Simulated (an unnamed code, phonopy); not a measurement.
### Grüneisen parameters and expansion of TePb (Fm-3m)

Symmetry: Fm-3m, No. 225, cubic system. The conventional cell has a = 6.380 Å, b = 6.380 Å, c = 6.380 Å, α = 90.00°, β = 90.00°, γ = 90.00°. Nearest to Te lie 6 Pb at 3.19 Å. Pb has 6 Te at 3.19 Å nearest. Farther neighbours and most contacts between anions are not listed.

```
method                                 : DFT LDA, scalar-relativistic, plane waves, PAW
program                                : the unnamed code and phonopy 4.10.0
settings of one run                    : cutoff 420 eV, 12×12×12 k-mesh, fixed occupations, search for lower states off, 4×4×4 q-mesh, PAW set soft 2
cost                                   : 15 runs, 53 min in all on 4 threads of Arm Neoverse V1, shared host (the runs of this entry)
notes                                  : In doubt: the program warns that the response may not be converged on this k-mesh (unnamed code), which bears on the force constants and all frequencies. The program’s warnings: field response mesh resolution. The log warns that the k-mesh is coarse for the response calculation and asks for a check on a denser one.
volume expansion coefficient at 300 K  : 61.75 1e-6/K
isothermal bulk modulus at 300 K       : 41.88 GPa
C_P at 300 K                           : 25.66 J/mol-atom/K
Grüneisen parameter at 300 K           : 2.083
mean mode Grüneisen parameter at 300 K : 1.92
```

Near room temperature TePb expands by 61.8 × 10⁻⁶/K in volume by LDA, with C_P = 25.7 J/(mol K) per mole of atoms and B_T = 41.9 GPa. The table stops at 575 K because beyond it the fitted volume comes within 1 % of the largest computed cell, where the fit loses its support.

[Logs are printed without paths, hosts, clocks, repeated set-up lines and the standing remarks that a program may print on its own settings, such as how far it seeks lower states.]

[Hosts, paths, dates, database ids (printed as entryN), source tags and the programs' standing remarks are cut or masked in the printed files.]

[A step with changed settings may run another functional than the one named; its input shows which.]
